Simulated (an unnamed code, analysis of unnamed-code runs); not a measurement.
**Preparing CaZnF4 (I4_1/a) as a host crystal**

Aim: the runs on the perfect crystal CaZnF4 (I4_1/a) that a defect calculation needs first.

Program: the unnamed code. Level of theory: plane-wave PAW DFT, LDA; relaxation of the host's cell and atoms, in the first sound run; inputs show where later runs differ. Results are calculated unless marked as measured.

### 1. The starting structure

Symmetry: I4_1/a, No. 88, tetragonal system. The conventional cell has a = 5.261 Å, b = 5.261 Å, c = 10.998 Å, α = 90.00°, β = 90.00°, γ = 90.00°. Nearest to Ca lie 8 F at 2.33 to 2.37 Å. Nearest to Zn lie 4 F at 1.93 Å. Nearest to F lie 1 Zn at 1.93 Å and 2 Ca at 2.33 to 2.37 Å. Farther neighbours and most contacts between anions are not listed.

### 2. Host cell relaxation

Lattice and positions are set free, within the symmetry that the program keeps.

Input file cell/input.yaml:

```yaml
crystal:
  lattice:
    - [-2.6302782, 2.6302782, 5.4988071]
    - [2.6302782, -2.6302782, 5.4988071]
    - [2.6302782, 2.6302782, -5.4988071]
  atoms:
    - { symbol: Ca, position: [0.75, 0.25, 0.5] }
    - { symbol: Ca, position: [0.0, 0.0, 0.0] }
    - { symbol: Zn, position: [0.25, 0.75, 0.5] }
    - { symbol: Zn, position: [0.5, 0.5, 0.0] }
    - { symbol: F, position: [0.33977865, 0.91969419, 0.93869181] }
    - { symbol: F, position: [0.66969419, 0.23100238, 0.07991554] }
    - { symbol: F, position: [0.15108684, 0.58977865, 0.92008446] }
    - { symbol: F, position: [0.98100238, 0.40108684, 0.06130819] }
    - { symbol: F, position: [0.76899762, 0.84891316, 0.43869181] }
    - { symbol: F, position: [0.59891316, 0.66022135, 0.57991554] }
    - { symbol: F, position: [0.08030581, 0.01899762, 0.42008446] }
    - { symbol: F, position: [0.41022135, 0.33030581, 0.56130819] }
basis:
  ecutwfc: 420
  xc_grid: 2
hamiltonian:
  xc: lda
kpoints:
  mp_grid: { grid: [8, 8, 8] }
scf:
  occupations: { method: fixed }
  max_iter: 100
relax:
  f_tol: 0.005
  max_steps: 60
  cell: {}
output:
  forces: true
  stress: true
checkpoint:
  write: "../cell.run"
  compress: false
  write_wavefunctions: false
  write_every: 100000
```

The run is started by

```sh
$ dft run input.yaml --threads 4 --pin off --max-ram 7536MiB --backend cpu --events-out ev --progress --plain --runs-dir out
```

Numbers of over 12 decimals in the logs are rounded to 6 here.

Output:

```text
[... repeated set-up lines and file paths are left out, and long positions are rounded to six places ...]
Engine: dft, x86_64-unknown-linux-gnu
Pseudopotentials: kind: paw
Pseudopotential: Ca, paw, valence charge 10, recommended cutoff 420 eV (normal), Ca.paw
Pseudopotential: Zn, paw, valence charge 12, recommended cutoff 420 eV (normal), Zn.paw
Pseudopotential: F, paw, valence charge 7, recommended cutoff 420 eV (normal), F.paw
Functional definition: SPW92
  exchange = slater_x
  correlation = pw_c
Crystal: 12 atoms, lattice volume = 152.171 Å³
Basis set: ecut = 420 eV, 2987 PW (Γ), exchange–correlation on 90×90×90 points (8 copies of the dense FFT grid, shifted against one another)
Bands: 62, of which v1, the nominal top of the filled ones, is band 50 counted from 1 (49 counted from 0)
Symmetry: 8 space group operations
Space group: I41/a (ITA 88), of the structure as read, at distance tolerance 5.3e-5 Å
k-points: 78 of 512
Non-local potential: Ca, projectors of the file, l = 0: 3, l = 1: 2, l = 2: 2
Non-local potential: Zn, projectors of the file, l = 0: 2, l = 1: 2, l = 2: 3, l = 3: 1
Non-local potential: F, projectors of the file, l = 0: 2, l = 1: 2, l = 2: 1
PAW form: soft (Blöchl's): semilocal exchange-correlation on the pseudo side does not see the compensation charge
PAW frozen core: Ca, regenerated for the run's functional, and the local potential with it (the file was generated under x = pbe(κ = 0.804, μ = 0.219515), c = pbe(β = 0.066725))
PAW frozen core: Zn, regenerated for the run's functional, and the local potential with it (the file was generated under x = pbe(κ = 0.804, μ = 0.219515), c = pbe(β = 0.066725))
PAW frozen core: F, regenerated for the run's functional, and the local potential with it (the file was generated under x = pbe(κ = 0.804, μ = 0.219515), c = pbe(β = 0.066725))
PAW one-centre angular grid: Ca, 110 points (default); XC on 64 Gauss nodes
PAW one-centre angular grid: Zn, 590 points (default); XC on 64 Gauss nodes
PAW one-centre angular grid: F, 110 points (default); XC on 64 Gauss nodes
Initial density: superposition of atomic densities (neutral atoms: chi_scale 0, normalization atom), corrected by the library's trained network
Initial wavefunctions: pseudopotential atomic-orbital guess
Functional: x = slater, c = lda
SCF iter   1: F=—  HF=-16403.400038 eV  |F-HF|=—  |Δ(HF+E_count)|=         —  Δρ=2.20e-2  dr2=5.19e-1  ethr=1.77e-3  ⟨swp⟩=5.3  Hψ=16686  notcnv=0  defer=769
preconditioner: auto → Resta (q_TF=auto, 2.544 Å⁻¹)  ε∞=4.4  [insulator: Δε(μ)=4.931 eV  Ē_g=16.061 eV  n_scr=36 (ndim 8)  ℏωp=29.5 eV  f_vac=0.097  ε∞_Penn≈4.4]
SCF iter   2: F=—  HF=-16403.253468 eV  |F-HF|=—  |Δ(HF+E_count)|=   1.47e-1  Δρ=5.24e-3  dr2=1.34e-2  ethr=5.19e-4  ⟨swp⟩=2.2  Hψ=8362  notcnv=0  defer=776
SCF iter   3: F=—  HF=-16403.249962 eV  |F-HF|=—  |Δ(HF+E_count)|=   3.51e-3  Δρ=2.36e-3  dr2=4.85e-3  ethr=1.34e-5  ⟨swp⟩=3.4  Hψ=8081  notcnv=0  defer=546
automatic band count: iteration 3 solves 59 bands in place of 62: the levels show a gap, and the empty bands left out lie too high to hold charge; the band table lists the bands solved (type scf.n_extra_bands for more)
SCF iter   4: F=—  HF=-16403.248951 eV  |F-HF|=—  |Δ(HF+E_count)|=   1.01e-3  Δρ=1.05e-3  dr2=9.66e-4  ethr=4.85e-6  ⟨swp⟩=1.5  Hψ=4394  notcnv=0  defer=546
SCF iter   5: F=—  HF=-16403.248708 eV  |F-HF|=—  |Δ(HF+E_count)|=   2.44e-4  Δρ=2.32e-4  dr2=6.04e-5  ethr=9.66e-7  ⟨swp⟩=2.2  Hψ=7011  notcnv=0  defer=546
SCF iter   6: F=—  HF=-16403.248801 eV  |F-HF|=—  |Δ(HF+E_count)|=   9.37e-5  Δρ=4.41e-5  dr2=3.94e-6  ethr=6.04e-8  ⟨swp⟩=2.0  Hψ=7221  notcnv=0  defer=471
SCF iter   7: F=—  HF=-16403.248803 eV  |F-HF|=—  |Δ(HF+E_count)|=   1.50e-6  Δρ=1.19e-5  dr2=2.52e-7  ethr=3.94e-9  ⟨swp⟩=2.7  Hψ=7585  notcnv=0  defer=477
SCF iter   8: F=-16403.248803 eV  HF=-16403.248803 eV  |F-HF|=2.26e-10  |Δ(HF+E_count)|=   1.39e-7  Δρ=3.35e-6  dr2=1.81e-8  ethr=1.00e-10  ⟨swp⟩=4.0  Hψ=15095  notcnv=0
SCF 1 converged in 8 iterations: F = -16403.248803 eV  dr2 = 1.81e-8
  greatest PAW one-centre occupation: 0.996 electrons in one spin orbital (limit 2), on the Ca atom at site 1 (counted from 0), in its partial waves of l = 0
relax step   1: F+E_penalty+E_count = -16403.24880298 eV  Δ(F+E_penalty+E_count) = +0.000e0 eV  max|allowed force component| = 7.476e-2 eV/Å  Δτ_max = 0.0000 Å  P = -5.615 GPa  Ω = 152.171 Å³  (8 SCF iters, dr2 threshold 1.00e-7 eV, accepted)
[... the SCF cycles and remarks between the steps are left out from here to the last step ...]
relax step   2: F+E_penalty+E_count = -16403.43471871 eV  Δ(F+E_penalty+E_count) = -1.859e-1 eV  max|allowed force component| = 1.181e-1 eV/Å  Δτ_max = 0.0200 Å  P = -1.088 GPa  Ω = 144.791 Å³  energy of the carried Pulay correction = +4.401e-2 eV  (7 SCF iters, dr2 threshold 1.20e-6 eV, accepted)
relax step   3: F+E_penalty+E_count = -16403.45081171 eV  Δ(F+E_penalty+E_count) = -1.609e-2 eV  max|allowed force component| = 1.638e-2 eV/Å  Δτ_max = 0.0114 Å  P = -0.003 GPa  Ω = 143.492 Å³  energy of the carried Pulay correction = +5.198e-2 eV  (5 SCF iters, dr2 threshold 1.20e-6 eV, accepted)
relax step   4: F+E_penalty+E_count = -16403.45079521 eV  Δ(F+E_penalty+E_count) = +1.650e-5 eV  max|allowed force component| = 8.442e-4 eV/Å  Δτ_max = 0.0015 Å  P = +0.002 GPa  Ω = 143.523 Å³  energy of the carried Pulay correction = +5.178e-2 eV  (5 SCF iters, dr2 threshold 3.17e-8 eV, accepted)
relax step   5: F+E_penalty+E_count = -16403.41322281 eV  Δ(F+E_penalty+E_count) = +3.757e-2 eV  max|allowed force component| = 1.108e-3 eV/Å  Δτ_max = 0.0000 Å  P = -0.509 GPa  Ω = 143.523 Å³  stress off target by 5.10e-1 GPa  SCF on the basis re-selected at this cell (its energy is not comparable with the rows above)  (7 SCF iters)
relax step   6: F+E_penalty+E_count = -16403.41914148 eV  Δ(F+E_penalty+E_count) = -5.919e-3 eV  max|allowed force component| = 4.000e-3 eV/Å  Δτ_max = 0.0038 Å  P = +0.048 GPa  Ω = 142.745 Å³  energy of the carried Pulay correction = +4.729e-3 eV  (6 SCF iters, dr2 threshold 6.50e-7 eV, accepted)
relax step   7: F+E_penalty+E_count = -16403.41941897 eV  Δ(F+E_penalty+E_count) = -2.775e-4 eV  max|allowed force component| = 2.481e-3 eV/Å  Δτ_max = 0.0050 Å  P = -0.007 GPa  Ω = 142.705 Å³  energy of the carried Pulay correction = +4.965e-3 eV  (7 SCF iters, dr2 threshold 7.94e-9 eV, accepted)
relax step   8: F+E_penalty+E_count = -16403.41460745 eV  Δ(F+E_penalty+E_count) = +4.812e-3 eV  max|allowed force component| = 2.666e-3 eV/Å  Δτ_max = 0.0000 Å  P = -0.042 GPa  Ω = 142.705 Å³  stress off target by 5.64e-2 GPa  SCF on the basis re-selected at this cell (its energy is not comparable with the rows above)  (5 SCF iters)
relax step   9: F+E_penalty+E_count = -16403.41475819 eV  Δ(F+E_penalty+E_count) = -1.507e-4 eV  max|allowed force component| = 3.870e-4 eV/Å  Δτ_max = 0.0013 Å  P = +0.000 GPa  Ω = 142.683 Å³  energy of the carried Pulay correction = +1.341e-4 eV  (5 SCF iters, dr2 threshold 7.94e-9 eV, accepted)
iter 1 solved again at ethr=4.76e-8 eV; its pass at ethr=3.10e-3 eV (dr2=4.76e-5 eV) is discarded
SCF iter   1: F=—  HF=-16403.414581 eV  |F-HF|=—  |Δ(HF+E_count)|=         —  Δρ=4.82e-6  dr2=1.27e-8  ethr=4.76e-8  ⟨swp⟩=3.2  Hψ=29574  notcnv=0  defer=780
SCF iter   2: F=—  HF=-16403.414632 eV  |F-HF|=—  |Δ(HF+E_count)|=   5.06e-5  Δρ=1.84e-6  dr2=2.34e-9  ethr=1.27e-11  ⟨swp⟩=2.8  Hψ=9005  notcnv=0  defer=778
SCF iter   3: F=—  HF=-16403.414632 eV  |F-HF|=—  |Δ(HF+E_count)|=  7.64e-11  Δρ=9.72e-7  dr2=6.20e-10  ethr=2.34e-12  ⟨swp⟩=2.0  Hψ=6936  notcnv=0  defer=778
SCF iter   4: F=—  HF=-16403.414632 eV  |F-HF|=—  |Δ(HF+E_count)|=  1.96e-10  Δρ=4.37e-7  dr2=1.39e-10  ethr=1.00e-12  ⟨swp⟩=2.0  Hψ=6898  notcnv=0  defer=778
SCF iter   5: F=-16403.414632 eV  HF=-16403.414632 eV  |F-HF|=7.28e-12  |Δ(HF+E_count)|=  7.28e-11  Δρ=1.30e-7  dr2=1.27e-11  ethr=1.00e-12  ⟨swp⟩=4.0  Hψ=15407  notcnv=0
SCF 10 converged in 5 iterations: F = -16403.414632 eV  dr2 = 1.27e-11
relax step  10: F+E_penalty+E_count = -16403.41463186 eV  Δ(F+E_penalty+E_count) = +1.263e-4 eV  max|allowed force component| = 3.795e-4 eV/Å  Δτ_max = 0.0000 Å  P = -0.001 GPa  Ω = 142.683 Å³  stress off target by 1.55e-3 GPa  SCF on the basis re-selected at this cell (its energy is not comparable with the rows above)  (5 SCF iters)
basis re-selected at this cell: Δ(F+E_penalty+E_count) = +1.263e-4 eV, ΔP = -0.001 GPa vs the last step (what re-selecting the basis moved, of the pressure what is left beyond the Pulay correction that the steps carried, after the strain that the cell walked [...]
SCF converged after 5 iterations
Free energy (F): -16403.414632 eV
Harris-Foulkes:  -16403.414632 eV  (|F-HF|=7.28e-12)
Internal energy: -16403.414632 eV  (E = F + TS)
E sigma→0 (E₀):  -16403.414632 eV
Fermi energy:    3.529355 eV
--- Per-component energies (eV) ---
  E_band       = -451.575553
  E_kinetic    = 2466.379049
  E_local      = -9146.365938  (includes V_loc(G=0)·N_el)
  E_nonlocal   = 1992.497320
  E_hartree    = 3491.333631
  E_xc         = -1165.134984
  E_vxc        = -1254.910875  (∫ρ·V_xc dr)
  E_paw        = -6661.986627  (= ΣΔE_a)
  E_vpaw       = -1491.857850  (= ΣTr[D̂ρ^β])
  E_aug_tail   = 0.015411  (compensation charges beyond the density's cutoff)
  E_ewald      = -7384.739123
  E_core_change = 4.586628  (= ΣΔE_core)
  E_smearing   = -0.000000  (= −TS)
  E_closure    = -0.000000  (closes the sum)
  Σ components = -16403.414632   (vs F -16403.414632, Δ=0.00e0)
--- Forces (eV/Å), atoms counted from 1 ---
  atom   1  Ca     0.00000000     0.00000000     0.00000000
  atom   2  Ca     0.00000000     0.00000000     0.00000000
  atom   3  Zn    -0.00000000     0.00000000     0.00000000
  atom   4  Zn     0.00000000     0.00000000     0.00000000
  atom   5  F      0.00032616    -0.00006953    -0.00037945
  atom   6  F      0.00006953     0.00032616    -0.00037945
  atom   7  F     -0.00006953    -0.00032616    -0.00037945
  atom   8  F     -0.00032616     0.00006953    -0.00037945
  atom   9  F      0.00032616    -0.00006953     0.00037945
  atom  10  F      0.00006953     0.00032616     0.00037945
  atom  11  F     -0.00006953    -0.00032616     0.00037945
  atom  12  F     -0.00032616     0.00006953     0.00037945
  max |Σ_I F_I| component: 2.17e-19 eV/Å
--- Stress (GPa, compression-positive) ---
       -0.001547       0.000000       0.000000
       -0.000000      -0.001547      -0.000000
        0.000000      -0.000000       0.001435
  P = ⅓ Tr σ = -0.0006 GPa (-0.006 kbar)
--- Relaxed structure (7 steps of the walk, 7 accepted, 3 SCFs on fresh bases) ---
  F+E_penalty+E_count = -16403.41463186 eV   max|allowed force component| = 3.795e-4 eV/Å   (the final SCF, on the basis selected at the relaxed cell)
  cell:  # Å, volume = 142.6835 Å³
    - [-2.577295, 2.577295, 5.370137]
    - [2.577295, -2.577295, 5.370137]
    - [2.577295, 2.577295, -5.370137]
  atoms:
    - { symbol: Ca, position: [0.750000, 0.250000, 0.500000] }
    - { symbol: Ca, position: [0, 0, -1.4953088903550548e-19] }
    - { symbol: Zn, position: [0.250000, 0.750000, 0.500000] }
    - { symbol: Zn, position: [0.500000, 0.500000, -1.4953088903550945e-19] }
    - { symbol: F, position: [0.342045, 0.916362, 0.941423] }
    - { symbol: F, position: [0.666362, 0.224940, 0.074317] }
    - { symbol: F, position: [0.150623, 0.592045, 0.925683] }
    - { symbol: F, position: [0.974940, 0.400623, 0.058577] }
    - { symbol: F, position: [0.775060, 0.849377, 0.441423] }
    - { symbol: F, position: [0.599377, 0.657955, 0.574317] }
    - { symbol: F, position: [0.083638, 0.025060, 0.425683] }
    - { symbol: F, position: [0.407955, 0.333638, 0.558577] }
```

It took 57 s on 4 threads of Intel Xeon Platinum 8488C (Sapphire Rapids), shared host; peak memory 1 GiB; 3.7 min of CPU time.

Relaxation path:

| step | energy less that of the first step (eV) | largest force component (eV/Å) | pressure (GPa) | volume (Å³) |
| --- | --- | --- | --- | --- |
| 1 | 0.0000 | 0.0748 | -5.61 | 152.17 |
| 2 | -0.1859 | 0.1181 | -1.09 | 144.79 |
| 3 | -0.2020 | 0.0164 | 0.00 | 143.49 |
| 4 | -0.2020 | 0.0008 | 0.00 | 143.52 |
| 5 | -0.1644 | 0.0011 | -0.51 | 143.52 |
| 6 | -0.1703 | 0.0040 | 0.05 | 142.74 |
| 7 | -0.1706 | 0.0025 | -0.01 | 142.71 |
| 8 | -0.1658 | 0.0027 | -0.04 | 142.71 |
| 9 | -0.1660 | 0.0004 | 0.00 | 142.68 |
| 10* | -0.1658 | 0.0004 | 0.00 | 142.68 |

Relaxation steps marked * repeat the geometry before them on a plane-wave basis chosen anew for their cell, so energy and pressure can jump there. The log counts 3 steps on a newly chosen plane-wave basis, not all of them marked here; energy and pressure can jump at such steps.

The run keeps the 8 symmetry operations that it works with, so distortions that break them were not tested.

| conventional cell, symmetrised | before | after | change |
| --- | --- | --- | --- |
| a (Å) | 5.261 | 5.155 | -2.0 % |
| b (Å) | 5.261 | 5.155 | -2.0 % |
| c (Å) | 10.998 | 10.740 | -2.3 % |
| volume (Å³/atom) | 12.68 | 11.89 | -6.2 % |

The atoms that moved most (Å, as changes of fractional coordinates times the final cell):

| atom | dx | dy | dz | length |
| --- | --- | --- | --- | --- |
| F6 | -0.021 | -0.007 | -0.020 | 0.031 |
| F8 | 0.007 | -0.021 | -0.020 | 0.031 |
| F12 | 0.007 | -0.021 | 0.020 | 0.031 |
| F5 | -0.007 | 0.021 | -0.020 | 0.031 |
| F9 | -0.007 | 0.021 | 0.020 | 0.031 |
| F11 | 0.021 | 0.007 | 0.020 | 0.031 |
| F10 | -0.021 | -0.007 | 0.020 | 0.031 |
| F7 | 0.021 | 0.007 | -0.020 | 0.031 |

Numbers from this step:

```
pressure : -5.53e-4 GPa
```

The relaxation ends with a largest force component of 3.8e-4 eV/Å and a pressure of 0.00 GPa.

### 3. Primitive cell on a dense mesh

A dense mesh gives the host's converged energy, against which the supercell's sampling is tested.

This step: plane-wave PAW DFT, LDA; single point of the host's primitive cell on a dense mesh (unnamed code).

Input file dense/input.yaml:

```yaml
crystal:
  lattice:
    - [-2.5772952655, 2.5772952655, 5.3701372733]
    - [2.5772952655, -2.5772952655, 5.3701372733]
    - [2.5772952655, 2.5772952655, -5.3701372733]
  atoms:
    - { symbol: Ca, position: [0.75, 0.25, 0.5] }
    - { symbol: Ca, position: [0.0, 0.0, 0.0] }
    - { symbol: Zn, position: [0.25, 0.75, 0.5] }
    - { symbol: Zn, position: [0.5, 0.5, 0.0] }
    - { symbol: F, position: [0.34204535, 0.9163621294, 0.9414226159] }
    - { symbol: F, position: [0.6663621294, 0.2249395136, 0.0743167795] }
    - { symbol: F, position: [0.1506227341, 0.59204535, 0.9256832205] }
    - { symbol: F, position: [0.9749395136, 0.4006227341, 0.0585773841] }
    - { symbol: F, position: [0.7750604864, 0.8493772659, 0.4414226159] }
    - { symbol: F, position: [0.5993772659, 0.65795465, 0.5743167795] }
    - { symbol: F, position: [0.0836378706, 0.0250604864, 0.4256832205] }
    - { symbol: F, position: [0.40795465, 0.3336378706, 0.5585773841] }
basis:
  ecutwfc: 420
  xc_grid: 2
hamiltonian:
  xc: lda
kpoints:
  mp_grid: { grid: [8, 8, 8] }
scf:
  occupations: { method: fermi_dirac, width: 0.01 }
  max_iter: 80
```

Output:

```text
[...]
Crystal: 12 atoms, lattice volume = 142.683 Å³
Basis set: ecut = 420 eV, 2793 PW (Γ), exchange–correlation on 90×90×90 points (8 copies of the dense FFT grid, shifted against one another)
Bands: 62, of which v1, the nominal top of the filled ones, is band 50 counted from 1 (49 counted from 0)
Symmetry: 8 space group operations
[...]
k-points: 78 of 512
[...]
SCF iter   1: F=—  HF=-16403.560401 eV  |F-HF|=—  |Δ(HF+E_count)|=         —  Δρ=2.23e-2  dr2=4.91e-1  ethr=1.77e-3  ⟨swp⟩=7.9  Hψ=22299  notcnv=0  defer=62
[...]
SCF iter   8: F=-16403.414632 eV  HF=-16403.414632 eV  |F-HF|=3.69e-9  |Δ(HF+E_count)|=   1.34e-7  Δρ=2.42e-6  dr2=1.17e-8  ethr=1.43e-10  ⟨swp⟩=2.0  Hψ=8814  notcnv=0
SCF 1 converged in 8 iterations: F = -16403.414632 eV  dr2 = 1.17e-8
[...]
SCF converged after 8 iterations
Free energy (F): -16403.414632 eV
[...]
Internal energy: -16403.414632 eV  (E = F + TS)
E sigma→0 (E₀):  -16403.414632 eV
Fermi energy:    6.222079 eV
[...]
```

Run time: 5.6 s. Hardware: 4 threads; peak memory 0.95 GiB.

(Part 1 of 3 ends here.)

[Logs are printed without paths, hosts, clocks, repeated set-up lines and the standing remarks that a program may print on its own settings, such as how far it seeks lower states.]

[Hosts, paths, dates, database ids (printed as entryN), source tags and the programs' standing remarks are cut or masked in the printed files.]

[Runs of the host that timed out are not shown.]

[For some hosts the program warned that the k-mesh of the response run may be too coarse for force constants and the static dielectric constant; such warnings are not always shown.]
